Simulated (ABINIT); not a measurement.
# A GW run on YVO4 (I4_1/amd) in ABINIT, with inputs changed

A base run on YVO4 (I4_1/amd), then changed inputs.

Main program and level: ABINIT 10.8.3; LDA and many-body steps on it, plane waves.

## 1. Starting point

The structure is tetragonal, space group I4_1/amd (No. 141). Conventional cell: a = 7.118 Å, b = 7.118 Å, c = 6.289 Å, α = 90.00°, β = 90.00°, γ = 90.00°. Y has 8 O at 2.30 to 2.43 Å nearest. V has 4 O at 1.71 Å nearest. Nearest to O lie 1 V at 1.71 Å and 2 Y at 2.30 to 2.43 Å. Farther neighbours and most contacts between anions are not listed.

The cell and positions come from the Crystallography Open Database and are kept as given unless a step says otherwise.

## 2. Screening, 2×2×2 mesh, 91 bands, screening to 76.2 eV

This step: ABINIT 10.8.3; RPA screening on LDA, plane waves, norm-conserving pseudopotentials.

The RPA dielectric matrix is built and inverted for each q.

File run.abi:

```
acell 3*1.0 Angstrom
rprim 
  -3.559150000000 3.559150000000 3.144650000000
  3.559150000000 -3.559150000000 3.144650000000
  3.559150000000 3.559150000000 -3.144650000000
ntypat 3
znucl 39 23 8
natom 12
typat 1 1 2 2 3 3 3 3 3 3 3 3
xred 
  0.750000000000 0.250000000000 0.500000000000
  0.000000000000 0.000000000000 0.000000000000
  0.500000000000 0.500000000000 0.000000000000
  0.250000000000 0.750000000000 0.500000000000
  0.510000000000 0.325800000000 0.184200000000
  0.075800000000 0.391600000000 0.315800000000
  0.141600000000 0.325800000000 0.815800000000
  0.075800000000 0.760000000000 0.684200000000
  0.240000000000 0.924200000000 0.315800000000
  0.674200000000 0.490000000000 0.815800000000
  0.608400000000 0.924200000000 0.684200000000
  0.674200000000 0.858400000000 0.184200000000
pp_dirpath "pseudos"
pseudos "Y.upf, V.upf, O.upf"
ecut 38
ngkpt 2 2 2
nshiftk 1
shiftk 0 0 0
kptopt 1
chksymbreak 0
istwfk *1
occopt 1
irdwfk 1
optdriver 3
nband 91
ecuteps 2.8
inclvkb 2
awtr 1
symchi 1
indata_prefix "in"
outdata_prefix "out"
tmpdata_prefix "tmp"
```

Launch:

```sh
$ OMP_NUM_THREADS=1 mpirun -n 4 abinit run.abi > log
```

What it wrote:

```text
.Version 10.8.3 of ABINIT. v10.8.2 released Aug 2026.

 Symmetries : space group I4_1/a m d (#141); Bravais tI (body-center tetrag.)
[... echo of the input left out ...]
== DATASET  1 ==================================================================
-   mpi_nproc: 4, omp_nthreads: 1 (-1 if OMP is not activated)

--- !DatasetInfo
iteration_state: {dtset: 1, }
dimensions: {natom: 12, nkpt: 4, mband: 91, nsppol: 1, nspinor: 1, nspden: 1, mpw: 12033, }
cutoff_energies: {ecut:  38.0, pawecutdg:  -1.0, }
electrons: {nelect:   9.60000000E+01, charge:   0.00000000E+00, occopt:   1.00000000E+00, tsmear:   1.00000000E-02, }

 SCREENING: Calculation of the susceptibility and dielectric matrices

 Based on a program developped by R.W. Godby, V. Olevano, G. Onida, and L. Reining.
 Incorporated in ABINIT by V. Olevano, G.-M. Rignanese, and M. Torrent.
.Using double precision arithmetic ; gwpc =  8

[... cell and pseudopotentials left out ...]
--------------------------------------------------------------------------------

 ==== K-mesh for the wavefunctions ====
 Number of points in the irreducible wedge :     4
[... list of points left out ...]
 Together with 16 symmetry operations and time-reversal symmetry
 yields     8 points in the full Brillouin Zone.

 ==== Q-mesh for the screening function ====
 Number of points in the irreducible wedge :     4
[... list of points left out ...]
 Together with 16 symmetry operations and time-reversal symmetry
 yields     8 points in the full Brillouin Zone.

 setmesh: FFT mesh size selected  =    36x   36x   36
          total number of points  =        46656

 vcoul_init : cutoff-mode = AUXILIARY_FUNCTION
 q-points for optical limit:   1
     1)      0.000010    0.000020    0.000030

- screening: taking advantage of time-reversal symmetry
- Maximum band index for partially occupied states nbvw = 48
- Remaining bands to be divided among processors   nbcw = 43
- Number of bands treated by each node ~10

 Number of electrons calculated from density =   96.0000; Expected =   96.0000
 average of density, n =  0.089279
 r_s =    1.3880
 omega_plasma =   28.8224 [eV]

 calculating chi0 at frequencies [eV] :
  1    0.000000E+00    0.000000E+00
  2    0.000000E+00    2.882242E+01

--------------------------------------------------------------------------------
  q-point number  1        q = ( 0.000000, 0.000000, 0.000000) [r.l.u.]
--------------------------------------------------------------------------------
[... chi0 elements left out ...]
 For q-point:  0.000010 0.000020 0.000030
  dielectric constant =   3.9751
  dielectric constant without local fields =   4.7958

  Average fulfillment of the sum rule on Im[epsilon] for q-point    1 :     26.40  [%]
[... wings left out ...]
  q-point number  2        q = ( 0.500000, 0.000000, 0.000000) [r.l.u.]
--------------------------------------------------------------------------------
[... chi0 elements left out ...]
  Average fulfillment of the sum rule on Im[epsilon] for q-point    2 :     32.65  [%]

 [... 2 further q-points ...]
```

Wall time 49 s (4 MPI ranks of Arm Neoverse V1, shared host); peak memory 1.9 GiB; 3.2 min of CPU time.

Numbers from this step:

```yaml
eps_infinity_with_local_fields_on_this_mesh_along_the_program_s_q_direction: 3.975
the_same_without_local_fields: 4.796
plasma_frequency: 28.82 eV
plane_waves_in_the_screening_matrix: 241
```

Local fields lower ε∞ by 17 %. On a Γ-centred mesh this coarse the value itself is usually too large, while a short band sum pulls it down.

## 3. Base

The self-energy is evaluated for the states that the input lists, and the levels follow from it, in one-shot runs by the linearised quasiparticle equation.

This step: G0W0 on LDA, plane waves, norm-conserving pseudopotentials.

run.abi, as its differences from that of step 2:

```diff
@@ -33,8 +33,15 @@
 irdwfk 1
-optdriver 3
+optdriver 4
 nband 91
+gwcalctyp 0
+ecutsigx 38
+symsigma 1
+nkptgw 1
+kptgw 
+  0.0000000000 0.0000000000 0.0000000000
+bdgw 
+  46 50
 ecuteps 2.8
-inclvkb 2
-awtr 1
-symchi 1
+irdscr 1
+ppmodel 1
 indata_prefix "in"
```

What it wrote:

```text
.Version 10.8.3 of ABINIT. v10.8.2 released Aug 2026.

 Symmetries : space group I4_1/a m d (#141); Bravais tI (body-center tetrag.)
[... echo of the input left out ...]
== DATASET  1 ==================================================================
-   mpi_nproc: 4, omp_nthreads: 1 (-1 if OMP is not activated)

--- !DatasetInfo
iteration_state: {dtset: 1, }
dimensions: {natom: 12, nkpt: 4, mband: 91, nsppol: 1, nspinor: 1, nspden: 1, mpw: 12033, }
cutoff_energies: {ecut:  38.0, pawecutdg:  -1.0, }
electrons: {nelect:   9.60000000E+01, charge:   0.00000000E+00, occopt:   1.00000000E+00, tsmear:   1.00000000E-02, }

 SIGMA: Calculation of the GW corrections

 Based on a program developped by R.W. Godby, V. Olevano, G. Onida, and L. Reining.
 Incorporated in ABINIT by V. Olevano, G.-M. Rignanese, and M. Torrent.
.Using double precision arithmetic ; gwpc =  8

[... cell and pseudopotentials left out ...]
--------------------------------------------------------------------------------

 ==== K-mesh for the wavefunctions ====
 Number of points in the irreducible wedge :     4
[... list of points left out ...]
 Together with 16 symmetry operations and time-reversal symmetry
 yields     8 points in the full Brillouin Zone.

 ==== Q-mesh for screening function ====
 Number of points in the irreducible wedge :     4
[... list of points left out ...]
 Together with 16 symmetry operations and time-reversal symmetry
 yields     8 points in the full Brillouin Zone.

 vcoul_init : cutoff-mode = AUXILIARY_FUNCTION
 q-points for optical limit:   1
     1)      0.000010    0.000020    0.000030
 setmesh: FFT mesh size selected  =    60x   60x   60
          total number of points  =       216000

 Number of electrons calculated from density =   96.0000; Expected =   96.0000
 average of density, n =  0.089279
 r_s =    1.3880
 omega_plasma =   28.8224 [eV]

 === KS Band Gaps ===
  >>>> For spin  1
   Minimum direct gap =   2.8750 [eV], located at k-point      :   0.0000  0.0000  0.0000
   Fundamental gap    =   2.8750 [eV], Top of valence bands at :   0.0000  0.0000  0.0000
                                       Bottom of conduction at :   0.0000  0.0000  0.0000
 SIGMA fundamental parameters:
 PLASMON POLE MODEL  1
 number of plane-waves for SigmaX                12033
 number of plane-waves for SigmaC and W            241
 number of plane-waves for wavefunctions         12033
 number of bands                                    91
 number of independent spin polarizations            1
 number of spinorial components                      1
 number of k-points in IBZ                           4
 number of q-points in IBZ                           4
 number of symmetry operations                      16
 number of k-points in BZ                            8
 number of q-points in BZ                            8
 number of frequencies for dSigma/dE                 9
 frequency step for dSigma/dE [eV]                0.25
 number of omega for Sigma on real axis              0
 max omega for Sigma on real axis  [eV]           0.00
 zcut for avoiding poles [eV]                     0.10

 EPSILON^-1 parameters (SCR file):
 dimension of the eps^-1 matrix on file            241
 dimension of the eps^-1 matrix used               241
 number of plane-waves for wavefunctions         12033
 number of bands                                    91
 number of q-points in IBZ                           4
 number of frequencies                               2
 number of real frequencies                          1
 number of imag frequencies                          1

 matrix elements of self-energy operator (all in [eV])

 Perturbative Calculation

--- !SelfEnergy_ee
iteration_state: {dtset: 1, }
kpoint     : [   0.000,    0.000,    0.000, ]
spin       : 1
KS_gap     :    2.875
QP_gap     :    5.379
Delta_QP_KS:    2.504
data: !SigmaeeData |
     Band     E0 <VxcDFT>   SigX SigC(E0)      Z dSigC/dE  Sig(E)    E-E0       E
       46   2.703 -19.236 -23.844   4.797   0.771  -0.296 -19.090   0.146   2.849
       47   2.703 -19.236 -23.844   4.797   0.771  -0.296 -19.090   0.146   2.849
       48   3.108 -19.464 -24.121   4.829   0.768  -0.302 -19.332   0.133   3.240
       49   5.983 -20.101 -12.980  -3.775   0.788  -0.269 -17.465   2.637   8.619
       50   6.715 -22.450 -14.685  -4.037   0.770  -0.299 -19.580   2.870   9.585

== END DATASET(S) ==============================================================
================================================================================

 -outvars: echo values of variables after computation  --------
           etotal      0.0000000000E+00
            nband          91
             nkpt           4
          spgroup         141
 [... the other variables as echoed above ...]

 Calculation completed.
```

Elapsed: 6.9 s, on 4 MPI ranks; peak memory 1.4 GiB.

This step gave:

* G0W0 gap on the points computed: 5.379 eV
* starting gap on the mesh: 2.875 eV
* k of the valence top: 0, 0, 0
* k of the conduction bottom: 0, 0, 0
* Z at the valence top: 0.768
* Z at the conduction bottom: 0.788
* least direct G0W0 gap on the computed points: 5.379 eV

The gap on the mesh goes from 2.87 eV to 5.38 eV, a correction of +2.50 eV.

## 4. Broadening of the poles

run.abi, as its differences from that of step 3:

```diff
@@ -46,2 +46,3 @@
 ppmodel 1
+zcut 0.5 eV
 indata_prefix "in"
```

What it wrote:

```text
.Version 10.8.3 of ABINIT. v10.8.2 released Aug 2026.

 Symmetries : space group I4_1/a m d (#141); Bravais tI (body-center tetrag.)
[... echo of the input left out ...]
== DATASET  1 ==================================================================
-   mpi_nproc: 4, omp_nthreads: 1 (-1 if OMP is not activated)

--- !DatasetInfo
iteration_state: {dtset: 1, }
dimensions: {natom: 12, nkpt: 4, mband: 91, nsppol: 1, nspinor: 1, nspden: 1, mpw: 12033, }
cutoff_energies: {ecut:  38.0, pawecutdg:  -1.0, }
electrons: {nelect:   9.60000000E+01, charge:   0.00000000E+00, occopt:   1.00000000E+00, tsmear:   1.00000000E-02, }

 SIGMA: Calculation of the GW corrections

 Based on a program developped by R.W. Godby, V. Olevano, G. Onida, and L. Reining.
 Incorporated in ABINIT by V. Olevano, G.-M. Rignanese, and M. Torrent.
.Using double precision arithmetic ; gwpc =  8

[... cell and pseudopotentials left out ...]
--------------------------------------------------------------------------------

 ==== K-mesh for the wavefunctions ====
 Number of points in the irreducible wedge :     4
[... list of points left out ...]
 Together with 16 symmetry operations and time-reversal symmetry
 yields     8 points in the full Brillouin Zone.

 ==== Q-mesh for screening function ====
 Number of points in the irreducible wedge :     4
[... list of points left out ...]
 Together with 16 symmetry operations and time-reversal symmetry
 yields     8 points in the full Brillouin Zone.

 vcoul_init : cutoff-mode = AUXILIARY_FUNCTION
 q-points for optical limit:   1
     1)      0.000010    0.000020    0.000030
 setmesh: FFT mesh size selected  =    60x   60x   60
          total number of points  =       216000

 Number of electrons calculated from density =   96.0000; Expected =   96.0000
[...]
number of q-points in IBZ                           4
 number of symmetry operations                      16
 number of k-points in BZ                            8
 number of q-points in BZ                            8
 number of frequencies for dSigma/dE                 9
 frequency step for dSigma/dE [eV]                0.25
 number of omega for Sigma on real axis              0
 max omega for Sigma on real axis  [eV]           0.00
 zcut for avoiding poles [eV]                     0.50

 EPSILON^-1 parameters (SCR file):
 dimension of the eps^-1 matrix on file            241
 dimension of the eps^-1 matrix used               241
 number of plane-waves for wavefunctions         12033
 number of bands                                    91
 number of q-points in IBZ                           4
 number of frequencies                               2
 number of real frequencies                          1
 number of imag frequencies                          1

 matrix elements of self-energy operator (all in [eV])

 Perturbative Calculation

--- !SelfEnergy_ee
iteration_state: {dtset: 1, }
kpoint     : [   0.000,    0.000,    0.000, ]
spin       : 1
KS_gap     :    2.875
QP_gap     :    5.379
Delta_QP_KS:    2.504
data: !SigmaeeData |
     Band     E0 <VxcDFT>   SigX SigC(E0)      Z dSigC/dE  Sig(E)    E-E0       E
       46   2.703 -19.236 -23.844   4.797   0.772  -0.296 -19.090   0.146   2.849
       47   2.703 -19.236 -23.844   4.797   0.772  -0.296 -19.090   0.146   2.849
       48   3.108 -19.464 -24.121   4.829   0.768  -0.301 -19.332   0.133   3.240
       49   5.983 -20.101 -12.980  -3.775   0.788  -0.269 -17.465   2.637   8.619
       50   6.715 -22.450 -14.685  -4.037   0.771  -0.298 -19.577   2.873   9.587

== END DATASET(S) ==============================================================
================================================================================

 -outvars: echo values of variables after computation  --------
           etotal      0.0000000000E+00
            nband          91
             nkpt           4
          spgroup         141
 [... the other variables as echoed above ...]

 Calculation completed.
```

Run time: 6.8 s. Hardware: 4 MPI ranks; peak memory 1.4 GiB.

This step gave:

| Item | Value |
| --- | --- |
| G0W0 gap on the points computed | 5.379 eV |
| starting gap on the mesh | 2.875 eV |
| k of the valence top | 0, 0, 0 |
| k of the conduction bottom | 0, 0, 0 |
| Z at the valence top | 0.768 |
| Z at the conduction bottom | 0.788 |
| least direct G0W0 gap on the computed points | 5.379 eV |

Against G0W0 in ABINIT (2×2×2 mesh, 91 bands, screening to 76.2 eV, Godby-Needs plasmon pole), the gap moves by +0.000 eV.

## 5. Fewer bands in the self-energy

run.abi, as its differences from that of step 4:

```diff
@@ -34,3 +34,3 @@
 optdriver 4
-nband 91
+nband 54
 gwcalctyp 0
@@ -46,3 +46,2 @@
 ppmodel 1
-zcut 0.5 eV
 indata_prefix "in"
```

What it wrote:

```text
.Version 10.8.3 of ABINIT. v10.8.2 released Aug 2026.

 Symmetries : space group I4_1/a m d (#141); Bravais tI (body-center tetrag.)
[... echo of the input left out ...]
== DATASET  1 ==================================================================
-   mpi_nproc: 4, omp_nthreads: 1 (-1 if OMP is not activated)

--- !DatasetInfo
iteration_state: {dtset: 1, }
dimensions: {natom: 12, nkpt: 4, mband: 54, nsppol: 1, nspinor: 1, nspden: 1, mpw: 12033, }
cutoff_energies: {ecut:  38.0, pawecutdg:  -1.0, }
electrons: {nelect:   9.60000000E+01, charge:   0.00000000E+00, occopt:   1.00000000E+00, tsmear:   1.00000000E-02, }

 SIGMA: Calculation of the GW corrections

 Based on a program developped by R.W. Godby, V. Olevano, G. Onida, and L. Reining.
 Incorporated in ABINIT by V. Olevano, G.-M. Rignanese, and M. Torrent.
.Using double precision arithmetic ; gwpc =  8

[... cell and pseudopotentials left out ...]
--------------------------------------------------------------------------------

 ==== K-mesh for the wavefunctions ====
 Number of points in the irreducible wedge :     4
[... list of points left out ...]
 Together with 16 symmetry operations and time-reversal symmetry
 yields     8 points in the full Brillouin Zone.

 ==== Q-mesh for screening function ====
 Number of points in the irreducible wedge :     4
[... list of points left out ...]
 Together with 16 symmetry operations and time-reversal symmetry
 yields     8 points in the full Brillouin Zone.

 vcoul_init : cutoff-mode = AUXILIARY_FUNCTION
 q-points for optical limit:   1
     1)      0.000010    0.000020    0.000030
 setmesh: FFT mesh size selected  =    60x   60x   60
          total number of points  =       216000

 Number of electrons calculated from density =   96.0000; Expected =   96.0000
[...]
number of q-points in IBZ                           4
 number of symmetry operations                      16
 number of k-points in BZ                            8
 number of q-points in BZ                            8
 number of frequencies for dSigma/dE                 9
 frequency step for dSigma/dE [eV]                0.25
 number of omega for Sigma on real axis              0
 max omega for Sigma on real axis  [eV]           0.00
 zcut for avoiding poles [eV]                     0.10

 EPSILON^-1 parameters (SCR file):
 dimension of the eps^-1 matrix on file            241
 dimension of the eps^-1 matrix used               241
 number of plane-waves for wavefunctions         12033
 number of bands                                    91
 number of q-points in IBZ                           4
 number of frequencies                               2
 number of real frequencies                          1
 number of imag frequencies                          1

 matrix elements of self-energy operator (all in [eV])

 Perturbative Calculation

--- !SelfEnergy_ee
iteration_state: {dtset: 1, }
kpoint     : [   0.000,    0.000,    0.000, ]
spin       : 1
KS_gap     :    2.875
QP_gap     :    5.331
Delta_QP_KS:    2.456
data: !SigmaeeData |
     Band     E0 <VxcDFT>   SigX SigC(E0)      Z dSigC/dE  Sig(E)    E-E0       E
       46   2.703 -19.236 -23.844   5.525   0.785  -0.273 -18.516   0.720   3.424
       47   2.703 -19.236 -23.844   5.525   0.785  -0.273 -18.516   0.720   3.424
       48   3.108 -19.464 -24.121   5.581   0.783  -0.277 -18.740   0.724   3.832
       49   5.983 -20.101 -12.980  -3.154   0.802  -0.247 -16.921   3.181   9.163
       50   6.715 -22.450 -14.685  -3.664   0.777  -0.286 -19.262   3.188   9.903

== END DATASET(S) ==============================================================
================================================================================

 -outvars: echo values of variables after computation  --------
           etotal      0.0000000000E+00
            nband          54
             nkpt           4
          spgroup         141
 [... the other variables as echoed above ...]

 Calculation completed.
```

Run time: 6.2 s. Hardware: 4 MPI ranks; peak memory 1.3 GiB.

Numbers from this step:

| Property | Result |
| --- | --- |
| G0W0 gap on the points computed | 5.331 eV |
| starting gap on the mesh | 2.875 eV |
| k of the valence top | 0, 0, 0 |
| k of the conduction bottom | 0, 0, 0 |
| Z at the valence top | 0.783 |
| Z at the conduction bottom | 0.802 |
| least direct G0W0 gap on the computed points | 5.331 eV |

(Continued in part 2 of 2.)

[Paths, hosts, dates, memory and timing lines, banners, echoed tables and standing remarks are left out of the program output.]

[Logs are printed without paths, hosts, clocks, repeated set-up lines and the standing remarks that a program may print on its own settings, such as how far it seeks lower states.]

[Runs of the session that timed out or met a known fault of the program may be left out.]

[Hosts, paths, dates, database ids (printed as entryN), source tags and the programs' standing remarks are cut or masked in the printed files.]

[G0W0 gaps are taken among the corrected bands and points alone; a level outside them can change the order at an edge.]

[Where the unnamed code stands beside ABINIT at settings called matched, ABINIT's density can come from a denser mesh and the files from another edition; pairs whose starting gaps differed by over 0.03 eV were left out, so agreement reads better than it is.]
